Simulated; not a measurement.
# Na_Al in AlN (P6_3mc), charge −1

One charge state (−1) of a substitutional impurity in AlN (P6_3mc), run in a cell of 72 host atoms with 1 Al taken out and 1 Na put in.

Program: an electronic-structure code. Level of theory: plane-wave PAW DFT, r2SCAN; relaxation and single points of a defect supercell at fixed charge in a uniform background. Results are calculated unless marked as measured.

## (1) The structure

The cell holds 72 atoms: 35 Al, 36 N and 1 Na. Its edges and angles: a = 9.320 Å, b = 9.320 Å, c = 9.956 Å, α = 90.0°, β = 90.0°, γ = 120.0°. It derives from AlN (space group P6_3mc). Nearest the centre at fractional (0.444, 0.556, 0.500): Na34 at 0.00 Å, N11 at 1.89 Å, N43 at 1.89 Å, N35 at 1.89 Å, N40 at 1.90 Å, Al9 at 3.07 Å, Al13 at 3.07 Å, Al41 at 3.07 Å. The cell carries charge −1.

As a file:

```xyz
72
Lattice="9.3196 0.0000 0.0000 -4.6598 8.0710 0.0000 0.0000 0.0000 9.9565" Properties=species:S:1:pos:R:3 pbc="T T T"
Al    1.5533    0.8968    2.4852
Al    0.0000    1.7936    4.9743
N     1.5533    0.8968    4.3848
N     0.0000    1.7936    1.8957
Al    1.5533    0.8968    7.4634
Al    0.0000    1.7936    9.9525
N     1.5533    0.8968    9.3631
N     0.0000    1.7936    6.8739
Al    0.0000    3.5871    2.4852
Al   -1.5533    4.4839    4.9743
N     0.0000    3.5871    4.3848
N    -1.5533    4.4839    1.8957
Al    0.0000    3.5871    7.4634
Al   -1.5533    4.4839    9.9525
N     0.0000    3.5871    9.3631
N    -1.5533    4.4839    6.8739
Al   -1.5533    6.2774    2.4852
Al   -3.1065    7.1742    4.9743
N    -1.5533    6.2774    4.3848
N    -3.1065    7.1742    1.8957
Al   -1.5533    6.2774    7.4634
Al   -3.1065    7.1742    9.9525
N    -1.5533    6.2774    9.3631
N    -3.1065    7.1742    6.8739
Al    4.6598    0.8968    2.4852
Al    3.1065    1.7936    4.9743
N     4.6598    0.8968    4.3848
N     3.1065    1.7936    1.8957
Al    4.6598    0.8968    7.4634
Al    3.1065    1.7936    9.9525
N     4.6598    0.8968    9.3631
N     3.1065    1.7936    6.8739
Al    3.1065    3.5871    2.4852
Na    1.5533    4.4839    4.9743
N     3.1065    3.5871    4.3848
N     1.5533    4.4839    1.8957
Al    3.1065    3.5871    7.4634
Al    1.5533    4.4839    9.9525
N     3.1065    3.5871    9.3631
N     1.5533    4.4839    6.8739
Al    1.5533    6.2774    2.4852
Al    0.0000    7.1742    4.9743
N     1.5533    6.2774    4.3848
N     0.0000    7.1742    1.8957
Al    1.5533    6.2774    7.4634
Al    0.0000    7.1742    9.9525
N     1.5533    6.2774    9.3631
N     0.0000    7.1742    6.8739
Al    7.7663    0.8968    2.4852
Al    6.2130    1.7936    4.9743
N     7.7663    0.8968    4.3848
N     6.2130    1.7936    1.8957
Al    7.7663    0.8968    7.4634
Al    6.2130    1.7936    9.9525
N     7.7663    0.8968    9.3631
N     6.2130    1.7936    6.8739
Al    6.2130    3.5871    2.4852
Al    4.6598    4.4839    4.9743
N     6.2130    3.5871    4.3848
N     4.6598    4.4839    1.8957
Al    6.2130    3.5871    7.4634
Al    4.6598    4.4839    9.9525
N     6.2130    3.5871    9.3631
N     4.6598    4.4839    6.8739
Al    4.6598    6.2774    2.4852
Al    3.1065    7.1742    4.9743
N     4.6598    6.2774    4.3848
N     3.1065    7.1742    1.8957
Al    4.6598    6.2774    7.4634
Al    3.1065    7.1742    9.9525
N     4.6598    6.2774    9.3631
N     3.1065    7.1742    6.8739
```

Screening for the image-charge correction: ε∞ = (4.49, 4.49, 4.72), ε0 = (8.15, 8.15, 9.65), computed on the host (DFPT, PBEsol, on the r2SCAN cell), and a cell off the functional's own equilibrium shifts the ionic part.

The cell's shortest repeat is 9.3 Å.

Spin is on, and the cell's moment is fixed at 1 μB.

## (2) Relaxation, r2SCAN

Each atom starts 0.05 Å or so off its site in a random direction: a symmetric start keeps its symmetry, and would miss off-centre moves and Jahn–Teller distortions. Forces are taken at one point at (¼, ¼, ¼). The cell holds 1 electron more than the neutral one, with a uniform background that keeps it neutral on the whole. The electron count is odd, so at least one spin is unpaired; this run locks the moment at 1 μB.

qm1_M1.relax/input.yaml reads:

```yaml
crystal:
  lattice:
    - [9.31956554, 9.0e-08, 0.0]
    - [-4.65978284, 8.07098046, 0.0]
    - [0.0, 0.0, 9.95647772]
  atoms:
    - { symbol: Al, position: [0.22222222, 0.11111111, 0.24960167] }
    - { symbol: Al, position: [0.11111111, 0.22222222, 0.49960167] }
    - { symbol: "N", position: [0.22222222, 0.11111111, 0.44039833] }
    - { symbol: "N", position: [0.11111111, 0.22222222, 0.19039833] }
    - { symbol: Al, position: [0.22222222, 0.11111111, 0.74960167] }
    - { symbol: Al, position: [0.11111111, 0.22222222, 0.99960167] }
    - { symbol: "N", position: [0.22222222, 0.11111111, 0.94039833] }
    - { symbol: "N", position: [0.11111111, 0.22222222, 0.69039833] }
    - { symbol: Al, position: [0.22222222, 0.44444444, 0.24960167] }
    - { symbol: Al, position: [0.11111111, 0.55555556, 0.49960167] }
    - { symbol: "N", position: [0.22222222, 0.44444444, 0.44039833] }
    - { symbol: "N", position: [0.11111111, 0.55555556, 0.19039833] }
    - { symbol: Al, position: [0.22222222, 0.44444444, 0.74960167] }
    - { symbol: Al, position: [0.11111111, 0.55555556, 0.99960167] }
    - { symbol: "N", position: [0.22222222, 0.44444444, 0.94039833] }
    - { symbol: "N", position: [0.11111111, 0.55555556, 0.69039833] }
    - { symbol: Al, position: [0.22222222, 0.77777778, 0.24960167] }
    - { symbol: Al, position: [0.11111111, 0.88888889, 0.49960167] }
    - { symbol: "N", position: [0.22222222, 0.77777778, 0.44039833] }
    - { symbol: "N", position: [0.11111111, 0.88888889, 0.19039833] }
    - { symbol: Al, position: [0.22222222, 0.77777778, 0.74960167] }
    - { symbol: Al, position: [0.11111111, 0.88888889, 0.99960167] }
    - { symbol: "N", position: [0.22222222, 0.77777778, 0.94039833] }
    - { symbol: "N", position: [0.11111111, 0.88888889, 0.69039833] }
    - { symbol: Al, position: [0.55555556, 0.11111111, 0.24960167] }
    - { symbol: Al, position: [0.44444444, 0.22222222, 0.49960167] }
    - { symbol: "N", position: [0.55555556, 0.11111111, 0.44039833] }
    - { symbol: "N", position: [0.44444444, 0.22222222, 0.19039833] }
    - { symbol: Al, position: [0.55555556, 0.11111111, 0.74960167] }
    - { symbol: Al, position: [0.44444444, 0.22222222, 0.99960167] }
    - { symbol: "N", position: [0.55555556, 0.11111111, 0.94039833] }
    - { symbol: "N", position: [0.44444444, 0.22222222, 0.69039833] }
    - { symbol: Al, position: [0.55555556, 0.44444444, 0.24960167] }
    - { symbol: Na, position: [0.44444444, 0.55555556, 0.49960167] }
    - { symbol: "N", position: [0.55555556, 0.44444444, 0.44039833] }
    - { symbol: "N", position: [0.44444444, 0.55555556, 0.19039833] }
    - { symbol: Al, position: [0.55555556, 0.44444444, 0.74960167] }
    - { symbol: Al, position: [0.44444444, 0.55555556, 0.99960167] }
    - { symbol: "N", position: [0.55555556, 0.44444444, 0.94039833] }
    - { symbol: "N", position: [0.44444444, 0.55555556, 0.69039833] }
    - { symbol: Al, position: [0.55555556, 0.77777778, 0.24960167] }
    - { symbol: Al, position: [0.44444444, 0.88888889, 0.49960167] }
    - { symbol: "N", position: [0.55555556, 0.77777778, 0.44039833] }
    - { symbol: "N", position: [0.44444444, 0.88888889, 0.19039833] }
    - { symbol: Al, position: [0.55555556, 0.77777778, 0.74960167] }
    - { symbol: Al, position: [0.44444444, 0.88888889, 0.99960167] }
    - { symbol: "N", position: [0.55555556, 0.77777778, 0.94039833] }
    - { symbol: "N", position: [0.44444444, 0.88888889, 0.69039833] }
    - { symbol: Al, position: [0.88888889, 0.11111111, 0.24960167] }
    - { symbol: Al, position: [0.77777778, 0.22222222, 0.49960167] }
    - { symbol: "N", position: [0.88888889, 0.11111111, 0.44039833] }
    - { symbol: "N", position: [0.77777778, 0.22222222, 0.19039833] }
    - { symbol: Al, position: [0.88888889, 0.11111111, 0.74960167] }
    - { symbol: Al, position: [0.77777778, 0.22222222, 0.99960167] }
    - { symbol: "N", position: [0.88888889, 0.11111111, 0.94039833] }
    - { symbol: "N", position: [0.77777778, 0.22222222, 0.69039833] }
    - { symbol: Al, position: [0.88888889, 0.44444444, 0.24960167] }
    - { symbol: Al, position: [0.77777778, 0.55555556, 0.49960167] }
    - { symbol: "N", position: [0.88888889, 0.44444444, 0.44039833] }
    - { symbol: "N", position: [0.77777778, 0.55555556, 0.19039833] }
    - { symbol: Al, position: [0.88888889, 0.44444444, 0.74960167] }
    - { symbol: Al, position: [0.77777778, 0.55555556, 0.99960167] }
    - { symbol: "N", position: [0.88888889, 0.44444444, 0.94039833] }
    - { symbol: "N", position: [0.77777778, 0.55555556, 0.69039833] }
    - { symbol: Al, position: [0.88888889, 0.77777778, 0.24960167] }
    - { symbol: Al, position: [0.77777778, 0.88888889, 0.49960167] }
    - { symbol: "N", position: [0.88888889, 0.77777778, 0.44039833] }
    - { symbol: "N", position: [0.77777778, 0.88888889, 0.19039833] }
    - { symbol: Al, position: [0.88888889, 0.77777778, 0.74960167] }
    - { symbol: Al, position: [0.77777778, 0.88888889, 0.99960167] }
    - { symbol: "N", position: [0.88888889, 0.77777778, 0.94039833] }
    - { symbol: "N", position: [0.77777778, 0.88888889, 0.69039833] }
  host:
    repeats: [3, 3, 2]
    atoms:
      - { symbol: Al, position: [0.66666667, 0.33333333, 0.49920333] }
      - { symbol: Al, position: [0.33333333, 0.66666667, 0.99920333] }
      - { symbol: "N", position: [0.66666667, 0.33333333, 0.88079667] }
      - { symbol: "N", position: [0.33333333, 0.66666667, 0.38079667] }
total_charge: -1
basis:
  ecutwfc: 500
  xc_grid: 2
hamiltonian:
  xc: r2scan
  pseudopotentials: { kind: paw, paw: { folder: soft_1 } }
kpoints:
  mp_grid: { grid: [1, 1, 1], shift: [0.25, 0.25, 0.25] }
magnetization:
  spin_polarized: true
  initial_magnetization: 1
  spin_locking: { lock_magnetization: hard }
scf:
  occupations: { method: fixed }
  max_iter: 60
output:
  forces: true
  charged_corrections:
    epsilon: [4.49, 4.49, 4.72]
    static_epsilon: [8.15, 8.15, 9.65]
    defect_position: [0.444444, 0.555556, 0.499602]
relax:
  f_tol: 0.02
  max_steps: 80
  random_displacement: { amplitude: 0.05, seed: 2939 }
checkpoint:
  write: "../qm1_M1.relax.run"
  compress: false
  write_wavefunctions: true
  write_every: 100000
```

Started as:

```bash
$ dft run input.yaml --threads 4 --pin off --max-ram 15073MiB --backend cpu --events-out ev --progress --plain --runs-dir out
```

Numbers of over 12 decimals in the logs are rounded to 6 here.

Log:

```text
[... repeated set-up lines and file paths are left out, and long positions are rounded to six places ...]
Warning: This run holds its total moment fixed (magnetization.spin_locking.lock_magnetization: hard) and mixes its density by anderson or broyden (scf.mixing.algorithm, typed or taken by auto). [...]
Engine: dft, aarch64-unknown-linux-gnu
Pseudopotentials: kind: paw
Pseudopotential: Al, paw, valence charge 3, recommended cutoff 500 eV (meta_gga), soft_1/Al.paw
Pseudopotential: N, paw, valence charge 5, recommended cutoff 500 eV (meta_gga), soft_1/N.paw
Pseudopotential: Na, paw, valence charge 9, recommended cutoff 500 eV (meta_gga), soft_1/Na.paw
Functional definition: r2SCAN
  parameter k0 = 0.174
  parameter k1 = 0.065
  parameter a1 = 4.9479
  exchange = r2scan_x(k0 = k0, k1 = k1, a1 = a1)
  correlation = r2scan_c
Crystal: 72 atoms, lattice volume = 748.907 Å³
Basis set: ecut = 500 eV, 18913 PW (Γ), exchange–correlation on 144×144×150 points (8 copies of the dense FFT grid, shifted against one another)
Bands: 220, of which v1, the nominal top of the filled ones, is band 148 counted from 1 (147 counted from 0)
Symmetry: 1 space group operations
k-points: 1
Non-local potential: Al, projectors of the file, l = 0: 2, l = 1: 2, l = 2: 1
Non-local potential: N, projectors of the file, l = 0: 2, l = 1: 2, l = 2: 1
Non-local potential: Na, projectors of the file, l = 0: 3, l = 1: 2, l = 2: 1
PAW form: soft (Blöchl's): semilocal exchange-correlation on the pseudo side does not see the compensation charge
PAW frozen core: Al, regenerated for the run's functional (the file was generated under x = pbe(κ = 0.804, μ = 0.219515), c = pbe(β = 0.066725))
PAW frozen core: N, regenerated for the run's functional (the file was generated under x = pbe(κ = 0.804, μ = 0.219515), c = pbe(β = 0.066725))
PAW frozen core: Na, regenerated for the run's functional (the file was generated under x = pbe(κ = 0.804, μ = 0.219515), c = pbe(β = 0.066725))
PAW one-centre angular grid: Al, 302 points (default); XC on 160 Gauss nodes
PAW one-centre angular grid: N, 302 points (default); XC on 160 Gauss nodes
PAW one-centre angular grid: Na, 302 points (default); XC on 317 of its mesh's 2451 points in the sphere
Initial density: superposition of atomic densities (chi_scale 0.1, normalization cell, long waves kept (reshape's long-wave potential 0.23 eV rms))
Starting moments: Σ|m| = 1 μB on 72 of 72 sites
Initial wavefunctions: pseudopotential atomic-orbital guess
Functional: x = r2scan, c = r2scan; τ floored in thin density (d = 2e-4 eV/Å³)
SCF iter   1: F=—  HF=-34391.043787 eV  |F-HF|=—  |Δ(HF+E_count)|=         —  Δρ=6.65e-2 (↑6.65e-2 ↓6.54e-2)  dr2=1.71e2  dr2_τ=4.71e0  dr2_m=4.30e-2  M=1.000 μB ∫|m|=1.002 μB  β_m=1.20  ethr=3.10e-3  ⟨swp⟩=5.0  Hψ=1368  notcnv=0  defer=134
preconditioner: auto → Resta (q_TF=auto, 2.336 Å⁻¹)  ε∞=3.3  [insulator: Δε(μ)=0.081 eV  Ē_g=15.128 eV  n_scr=162 (ndim 8)  ℏωp=23.0 eV  f_vac=0.000  ε∞_Penn≈3.3]
spin=Collinear: Resta preconditioning applied to the charge; magnetization (m = ρ↑ − ρ↓) channel mixes plain (no charge-response kernel on spin).
SCF iter   2: F=—  HF=-34358.341279 eV  |F-HF|=—  |Δ(HF+E_count)|=    3.27e1  Δρ=3.57e-2 (↑3.46e-2 ↓3.57e-2)  dr2=4.57e1  dr2_τ=4.12e-1  dr2_m=2.40e-1  M=1.000 μB ∫|m|=1.233 μB  β_m=1.20  ethr=3.10e-3  ⟨swp⟩=3.0  Hψ=771  notcnv=0  defer=136  κ⁻¹=1.0e0(r=1)
SCF iter   3: F=—  HF=-34353.708540 eV  |F-HF|=—  |Δ(HF+E_count)|=    4.63e0  Δρ=1.86e-2 (↑1.85e-2 ↓1.86e-2)  dr2=7.15e0  dr2_τ=8.96e-2  dr2_m=1.12e-1  M=1.000 μB ∫|m|=1.296 μB  β_m=1.20  ethr=3.10e-3  ⟨swp⟩=2.5  Hψ=760  notcnv=0  defer=137  κ⁻¹=9.7e-2(r=2)
SCF iter   4: F=—  HF=-34354.430133 eV  |F-HF|=—  |Δ(HF+E_count)|=   7.22e-1  Δρ=1.28e-2 (↑1.25e-2 ↓1.28e-2)  dr2=2.68e0  dr2_τ=3.82e-2  dr2_m=2.10e-2  M=1.000 μB ∫|m|=1.196 μB  β_m=1.20  ethr=2.42e-3  ⟨swp⟩=2.0  Hψ=612  notcnv=0  defer=138  κ⁻¹=1.4e-2(r=3)
SCF iter   5: F=—  HF=-34354.667629 eV  |F-HF|=—  |Δ(HF+E_count)|=   2.37e-1  Δρ=1.30e-2 (↑6.03e-3 ↓1.30e-2)  dr2=2.37e0  dr2_τ=3.48e-2  dr2_m=2.25e-1  M=1.000 μB ∫|m|=1.253 μB  β_m=1.20  ethr=9.07e-4  ⟨swp⟩=2.0  Hψ=608  notcnv=0  defer=140  κ⁻¹=7.3e-3(r=4)
SCF iter   6: F=—  HF=-34354.695768 eV  |F-HF|=—  |Δ(HF+E_count)|=   2.81e-2  Δρ=1.17e-2 (↑5.75e-3 ↓1.17e-2)  dr2=2.14e0  dr2_τ=2.36e-2  dr2_m=1.51e-1  M=1.000 μB ∫|m|=1.242 μB  β_m=1.20  ethr=8.03e-4  ⟨swp⟩=2.0  Hψ=386  notcnv=0  defer=135  κ⁻¹=6.6e-4(r=5)
SCF iter   7: F=—  HF=-34354.634499 eV  |F-HF|=—  |Δ(HF+E_count)|=   6.13e-2  Δρ=8.30e-3 (↑3.94e-3 ↓8.30e-3)  dr2=7.93e-1  dr2_τ=1.95e-2  dr2_m=1.14e-1  M=1.000 μB ∫|m|=1.206 μB  β_m=1.20  ethr=7.26e-4  ⟨swp⟩=2.0  Hψ=605  notcnv=0  defer=141  κ⁻¹=6.1e-4(r=6)
SCF iter   8: F=—  HF=-34354.716228 eV  |F-HF|=—  |Δ(HF+E_count)|=   8.17e-2  Δρ=9.07e-3 (↑1.83e-3 ↓9.07e-3)  dr2=1.02e0  dr2_τ=1.84e-2  dr2_m=1.42e-1  M=1.000 μB ∫|m|=1.220 μB  β_m=1.20  ethr=2.69e-4  ⟨swp⟩=2.0  Hψ=431  notcnv=0  defer=141  κ⁻¹=2.5e-4(r=7)
SCF iter   9: F=—  HF=-34354.676179 eV  |F-HF|=—  |Δ(HF+E_count)|=   4.00e-2  Δρ=3.96e-3 (↑8.93e-4 ↓3.96e-3)  dr2=1.96e-1  dr2_τ=3.21e-3  dr2_m=2.70e-2  M=1.000 μB ∫|m|=1.178 μB  β_m=1.20  ethr=2.69e-4  ⟨swp⟩=2.0  Hψ=608  notcnv=0  defer=141  κ⁻¹=2.4e-4(r=8)
[...]
relax step   6: F+E_penalty+E_count = -34359.52545459 eV  Δ(F+E_penalty+E_count) = -1.472e-3 eV  max|allowed force component| = 1.490e-2 eV/Å  Δτ_max = 0.0097 Å  (12 SCF iters, accepted)
NSCF: frozen V_eff on 1 k-points
the band table was solved once a step of the walk had ended and its energy, with any forces and stress, was formed, with the checks that follow a solve (2375 applications of the Hamiltonian). They found nothing against the state; [...]
iter 1 solved again at ethr=1.43e-12 eV; its pass at ethr=3.10e-3 eV (dr2=4.23e-9 eV) is discarded
SCF iter   1: F=—  HF=-34359.525455 eV  |F-HF|=—  |Δ(HF+E_count)|=         —  Δρ=5.19e-7 (↑4.74e-7 ↓5.19e-7)  dr2=4.23e-9  dr2_τ=5.47e-11  dr2_m=3.48e-11  M=1.000 μB ∫|m|=1.146 μB  β_m=1.20  ethr=1.43e-12  ⟨swp⟩=2.5  Hψ=1516  notcnv=0
SCF iter   2: F=-34359.525455 eV  HF=-34359.525455 eV  |F-HF|=1.09e-9  |Δ(HF+E_count)|=   1.08e-9  Δρ=3.78e-7 (↑3.60e-7 ↓3.78e-7)  dr2=2.33e-9  dr2_τ=2.97e-11  dr2_m=9.27e-12  M=1.000 μB ∫|m|=1.146 μB  ethr=1.43e-12  ⟨swp⟩=2.0  Hψ=743  notcnv=0
SCF 7 converged in 2 iterations: F = -34359.525455 eV  dr2 = 2.33e-9
NSCF: frozen V_eff on 1 k-points
the band table was solved once a step of the walk had ended and its energy, with any forces and stress, was formed, with the checks that follow a solve (1566 applications of the Hamiltonian). They found nothing against the state; [...]
SCF converged after 2 iterations
Stability not checked: this state was not tested for a lower state beside it, because the mixer in use, unlike msr1, does not test its closes by its own steps (another_mixer; see scf.mixing.algorithm and scf.lower_state_search)
Magnetization: 1.0000 μB (148.0000 up, 147.0000 down)
Absolute magnetization: 1.1490 μB (∫|ρ↑−ρ↓|, with the PAW one-centre terms)
Spin contamination: 0.0065 ħ² per cell (⟨S²⟩ above its minimum at these occupations)
Per-site moments (μB) at R_I (Å): [(-4.1900607665419924e-5, 0.773999), (-0.000107911, 0.748659), (0.00327164, 0.775586), [... 69 left out ...]
Free energy (F): -34359.525455 eV
Harris-Foulkes:  -34359.525455 eV  (|F-HF|=1.09e-9)
Internal energy: -34359.525455 eV  (E = F + TS)
E sigma→0 (E₀):  -34359.525455 eV
Fermi energy:    7.580268 (↑ 7.417065, ↓ 7.580268) eV
--- Per-component energies (eV) ---
  E_band       = 224.617128
  E_kinetic    = 5791.034304
  E_local      = -9071.758352  (includes V_loc(G=0)·N_el)
  E_nonlocal   = 1848.552674
  E_hartree    = 3352.214962
  E_xc         = -3477.873067
  E_vxc        = -4280.530461  (∫ρ·V_xc dr)
  E_paw        = -21605.158682  (= ΣΔE_a)
  E_vpaw       = -997.386522  (= ΣTr[D̂ρ^β])
  E_aug_tail   = 0.000289  (compensation charges beyond the density's cutoff)
  E_vtau       = 230.274780  (kinetic-family band-sum trace: ∫τ·v_τ [+ j·A + Jᵃ·Aᵃ] dr)
  E_ewald      = -11193.343199
  E_core_change = -3.194384  (= ΣΔE_core)
  E_smearing   = -0.000000  (= −TS)
  E_closure    = 0.000000  (closes the sum)
  E_deformation_potential = -17.214744  (in the stress; not in F)
  Σ components = -34359.525455   (vs F -34359.525455, Δ=0.00e0)
--- Forces (eV/Å), atoms counted from 1 ---
  atom   1  Al    -0.00030158    -0.00666678    -0.00081608
  atom   2  Al     0.00044161    -0.00048208     0.00494254
  [... 6 atoms left out ...]
  atom   9  Al    -0.00246327    -0.00840478    -0.00633976
  [... 1 atom left out ...]
  atom  11  N     -0.00181635    -0.00186558    -0.00090697
  [... 1 atom left out ...]
  atom  13  Al     0.00241231     0.00027294     0.00074640
  [... 20 atoms left out ...]
  atom  34  Na     0.00322674    -0.00519696     0.01474000
  atom  35  N     -0.00669690     0.01343381     0.00300646
  [... 1 atom left out ...]
  atom  37  Al    -0.00466992     0.00424088    -0.00742498
  [... 2 atoms left out ...]
  atom  40  N      0.00657035    -0.00676247    -0.00893282
  atom  41  Al     0.00718651     0.00779973    -0.00053771
  [... 1 atom left out ...]
  atom  43  N      0.00586485    -0.00239840     0.00156980
  [... 1 atom left out ...]
  atom  45  Al     0.00298508    -0.00086966    -0.00145234
  [... 27 atoms left out ...]
  max |Σ_I F_I| component: 1.15e-2 eV/Å
--- Charged-cell corrections in eV (Makov–Payne, q = -1.000 e, ε = [8.150, 8.150, 9.650]) ---
  F (periodic)     = -34359.525455  (uncorrected; the corrections below are reported, never added to it)
  E_corr1          = +0.262777  (monopole, q²α_M/2ε̄L, of the cell on which ε is isotropic)
  F Makov-Payne    = -34359.262677  (F + E_corr1; no measured alignment; for a localised charge, not one spread in a band: unchecked)
  no potential alignment in this run, which stands beside a crystal: run the host's input off dft write-host-input, and read the two finished runs by dft place-levels (neither reads a slab, a wire or a sheet, whose cell leaves a vacuum)
--- Band table (eV) ---
  k-point 0 ↑: bands = ["-43.8246", "-14.3921", "-14.3305", "-14.3025", [... 212 left out ...] "17.9030", "17.9474", "18.0480", "18.2249"]
  k-point 0 ↓: bands = ["-43.8062", "-14.3446", "-14.3092", "-14.2914", [... 212 left out ...] "17.9127", "17.9655", "18.0642", "18.2478"]
--- Relaxed structure (6 steps of the walk, 5 accepted, 0 SCFs on fresh bases) ---
  F+E_penalty+E_count = -34359.52545459 eV   max|allowed force component| = 1.490e-2 eV/Å
  atoms:
    - { symbol: Al, position: [0.221717, 0.111761, 0.249878] }
    - { symbol: Al, position: [0.109007, 0.223715, 0.499625] }
    [... 6 atoms left out ...]
    - { symbol: Al, position: [0.219590, 0.443822, 0.248798] }
    [... 1 atom left out ...]
    - { symbol: N, position: [0.192979, 0.430949, 0.431288] }
    [... 1 atom left out ...]
    - { symbol: Al, position: [0.223452, 0.445555, 0.752544] }
    [... 20 atoms left out ...]
    - { symbol: Na, position: [0.446223, 0.554327, 0.497831] }
    - { symbol: N, position: [0.573261, 0.426677, 0.429524] }
    [... 1 atom left out ...]
    - { symbol: Al, position: [0.554912, 0.445238, 0.754498] }
    [... 2 atoms left out ...]
    - { symbol: N, position: [0.445019, 0.555262, 0.717855] }
    - { symbol: Al, position: [0.556336, 0.780658, 0.248734] }
    [... 1 atom left out ...]
    - { symbol: N, position: [0.569329, 0.807516, 0.431234] }
    [... 1 atom left out ...]
    - { symbol: Al, position: [0.554649, 0.776791, 0.752575] }
    [... 27 atoms left out ...]
```

It took 4.5 min on 4 threads of Arm Neoverse V1, shared host; peak memory 2.7 GiB; 18 min of CPU time.

[end of part 1 of 2]

[Logs are printed without paths, hosts, clocks, repeated set-up lines and the standing remarks that a program may print on its own settings, such as how far it seeks lower states.]

[Hosts, paths, dates, database ids (printed as entryN), source tags and the programs' standing remarks are cut or masked in the printed files.]

[A defect's name tells the site on which it was built; relaxed atoms can leave that site.]

[For some hosts the program warned that the k-mesh of the response run may be too coarse for force constants and the static dielectric constant; such warnings are not shown here.]
